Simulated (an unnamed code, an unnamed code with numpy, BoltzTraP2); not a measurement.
# PbO (Litharge): gap and masses at several levels of theory, part 2 of 2

Aim: how much do the gap and the masses of PbO (Litharge) depend on the level of theory, and what does each level cost?

unnamed code; DFT LDA, scalar-relativistic, plane waves, PAW (the session's first sound run).

So far, gap on the ground-state mesh (eV): step 2 (the cell as tabulated, LDA) 1.29; step 7 (curvature at the band edges, PBEsol) 1.26; step 8 (ground state, r2SCAN) 1.65; step 9 (curvature at the band edges, r2SCAN) 1.65; step 10 (self-consistent run, LDA with spin–orbit coupling, LDA spin-orbit) 1.25.

The database entry behind the starting cell differs from later determinations by our own check (an axis about 0.4 % long against later determinations), so it need not match the best structure at ambient conditions.

## Step 11: Effective masses, LDA with spin–orbit coupling (continued)

Principal masses from central differences at 0.008 and 0.03 1/Å; none where several bands meet, where no mass tensor could be fitted or where the gap at the point is too small for a parabola. Band extrema:

| band | point | k1 | k2 | k3 | valleys in the zone | degeneracy | E - E_VBM (eV) | direct gap there (eV) | m1 (m_e) | m2 (m_e) | m3 (m_e) | DOS mass of one valley (m_e) | conductivity mass (m_e) | non-parabolicity (1/eV) |
| --- | --- | --- | --- | --- | --- | --- | --- | --- | --- | --- | --- | --- | --- | --- |
| conduction | M | -0.5 | -0.5 | 0 | 1 | 4 | 1.244 | 2.39 | - | - | - | - | - | - |
| conduction | Z | 0 | 0 | -0.5 | 1 | 2 | 1.548 | 2.43 | 0.433 | 0.433 | 5.32 | 0.999 | 0.624 | - |
| valence | Γ-M 0.19 | 0.0925 | 0.0925 | 0 | 4 | 2 | 0 | 2.556 | 1.43 | 1.78 | 15 | 3.37 | 2.26 | - |

The gap goes from 1.29 eV at the first level to 1.24 eV, with spin–orbit coupling as the only change.

## Step 12: Self-consistent run, r2SCAN with spin–orbit coupling

The same cell under r2SCAN with spin–orbit coupling, with the cutoff that its files recommend.

This step: DFT r2SCAN, spin-orbit coupling, plane waves, PAW (unnamed code).

Contents of input.yaml:

```yaml
crystal:
  lattice:
    - [3.99, 0.0, 0.0]
    - [0.0, 3.99, 0.0]
    - [0.0, 0.0, 5.01]
  atoms:
    - { symbol: Pb, position: [0.0, 0.5, 0.2324226733] }
    - { symbol: Pb, position: [0.5, 0.0, 0.7675773267] }
    - { symbol: O, position: [0.0, 0.0, 0.0] }
    - { symbol: O, position: [0.5, 0.5, 0.0] }
kpoints:
  mp_grid: { grid: [8, 8, 6] }
hamiltonian:
  xc: r2scan
  pseudopotentials: { kind: paw_fr }
scf:
  occupations: { method: gaussian, width: 0.01 }
output:
  forces: true
  stress: true
  eigenvalues: true
  populations: true
magnetization:
  noncollinear: true
  spin_orbit: true
```

On the command line:

```bash
$ dft run input.yaml --threads 4 --pin off --max-ram 9216MiB --backend cpu --events-out ev --progress --plain --runs-dir out
```

Wall time 23 s (4 threads of Arm Neoverse V2, shared host); peak memory 1 GiB.

This step gave:

| Property | Result |
| --- | --- |
| free energy | -24911.3988 eV |
| pressure | 1.513 GPa |
| energy per atom | -6227.8497 eV |
| gap on the ground-state mesh | 1.601 eV |
| direct gap on the ground-state mesh | 2.504 eV |

Against step 10 (now r2SCAN spin-orbit and cutoff 500 eV), the gap on the ground-state mesh goes from 1.25 to 1.60 eV and the direct gap on the ground-state mesh goes from 2.02 eV to 2.50 eV. The first move goes the expected way: in the generalised Kohn-Sham scheme the meta-GGA's τ-dependent potential widens gaps.

## Step 13: Curvature at the band edges, r2SCAN with spin–orbit coupling

Against step 11, at the same geometry, the functional and the cutoff change.

input.yaml, the sections that differ from step 12:

```yaml
scf:
  occupations: { method: gaussian, width: 0.01 }
  n_extra_bands: 20
output:
  eigenvalues: true
  eigenstates:
    kpoints:
      - [-0.5, -0.5, 0.0]
      - [-0.494919774, -0.5, 0.0]
      - [-0.5, -0.494919774, 0.0]
      - [-0.5, -0.5, 0.00637893]
      - [-0.496407738, -0.496407738, 0.0]
      - [-0.496407738, -0.503592262, 0.0]
      - [-0.496407738, -0.5, 0.004510585]
      - [-0.496407738, -0.5, -0.004510585]
      [... 151 more points cut here ...]
checkpoint:
  read: start.run
  write: ck
  compress: false
  write_wavefunctions: false
  write_every: 100000
# crystal, kpoints, hamiltonian, magnetization: as in step 12
```

The cutoff isn't typed and follows the default for these files.

Elapsed: 81 s, on 4 threads; peak memory 1.3 GiB.

This step gave:

```
gap                             : 1.596 eV
least direct gap at the extrema : 2.807 eV
```

Principal masses from central differences at 0.008 and 0.03 1/Å; none where several bands meet, where no mass tensor could be fitted or where the gap at the point is too small for a parabola. Band extrema:

| band | point | k1 | k2 | k3 | valleys in the zone | degeneracy | E - E_VBM (eV) | direct gap there (eV) | m1 (m_e) | m2 (m_e) | m3 (m_e) | DOS mass of one valley (m_e) | conductivity mass (m_e) | non-parabolicity (1/eV) |
| --- | --- | --- | --- | --- | --- | --- | --- | --- | --- | --- | --- | --- | --- | --- |
| conduction | M | -0.5 | -0.5 | 0 | 1 | 4 | 1.596 | 2.877 | - | - | - | - | - | - |
| conduction | Z | 0 | 0 | -0.5 | 1 | 2 | 2.044 | 3.026 | 0.465 | 0.465 | 7.53 | 1.18 | 0.676 | - |
| valence | Γ-X 0.18 | 0 | 0.091 | 0 | 4 | 2 | 0 | 2.807 | - | - | - | - | - | - |

The gap goes from 1.29 eV at the first level to 1.60 eV.

## Step 14: The levels side by side

This step: a comparison of the levels above (unnamed code with numpy post-processing).

Conductivity masses. Electrons: thermal values at 300 K, over all valleys and branches. Holes: thermal values at 300 K, over all valleys and branches. CPU times add up the ground-state, band and mass runs of each level on shared hosts; where the first level's ground state is a relaxation, they do not compare like with like.

| level | gap (eV) | VBM | CBM | electron conductivity mass (mₑ) | hole conductivity mass (mₑ) | CPU (s) |
| --- | --- | --- | --- | --- | --- | --- |
| LDA, PAW | 1.286 | Γ–X at 0.26 | M | 0.339 | 2.16 | 83 |
| PBE, PAW | 1.322 | Γ–M at 0.17 | M | 0.339 | 2.23 | 51 |
| PBEsol, PAW | 1.260 | Γ–M at 0.19 | M | 0.334 | 2.21 | 58 |
| r2SCAN, PAW | 1.648 | Γ–X at 0.20 | M | 0.345 | 2.02 | 118 |
| LDA, spin-orbit coupling, PAW | 1.244 | Γ–M at 0.19 | M | 0.373 | 1.97 | 567 |
| r2SCAN, spin-orbit coupling, PAW | 1.596 | Γ–X at 0.18 | M | 0.378 | 1.97 | 903 |

## Step 15: Results

- LDA, PAW: gap 1.29 eV, Γ–X at 0.26 to M, electron conductivity mass 0.339 mₑ
- PBE, PAW: gap 1.32 eV, Γ–M at 0.17 to M, electron conductivity mass 0.339 mₑ
- PBEsol, PAW: gap 1.26 eV, Γ–M at 0.19 to M, electron conductivity mass 0.334 mₑ
- r2SCAN, PAW: gap 1.65 eV, Γ–X at 0.20 to M, electron conductivity mass 0.345 mₑ
- LDA, spin-orbit coupling, PAW: gap 1.24 eV, Γ–M at 0.19 to M, electron conductivity mass 0.373 mₑ
- r2SCAN, spin-orbit coupling, PAW: gap 1.60 eV, Γ–X at 0.18 to M, electron conductivity mass 0.378 mₑ

**Reading.** The electron mass stays between 0.334 and 0.378 mₑ. At the common cell the levels leave pressures from -1.9 to 5.0 GPa; each relaxed on its own would give another gap. Spin–orbit coupling changes the gap by -0.04 eV. The widest gap comes from a level without spin–orbit coupling, which acts on the edges that have heavy-atom p or d character. Every level here is semilocal, and such functionals tend to give gaps that are too small, so their spread is no measure of the error. All levels share one cell, so the differences come from the level of theory, with the cutoffs and files that go with it.

[Launcher and loader lines and one remark on files are left out of these logs.]

[Logs are printed without paths, hosts, clocks, repeated set-up lines and the standing remarks that a program may print on its own settings, such as how far it seeks lower states.]

[Hosts, paths, dates, database ids (printed as entryN), source tags and the programs' standing remarks are cut or masked in the printed files.]
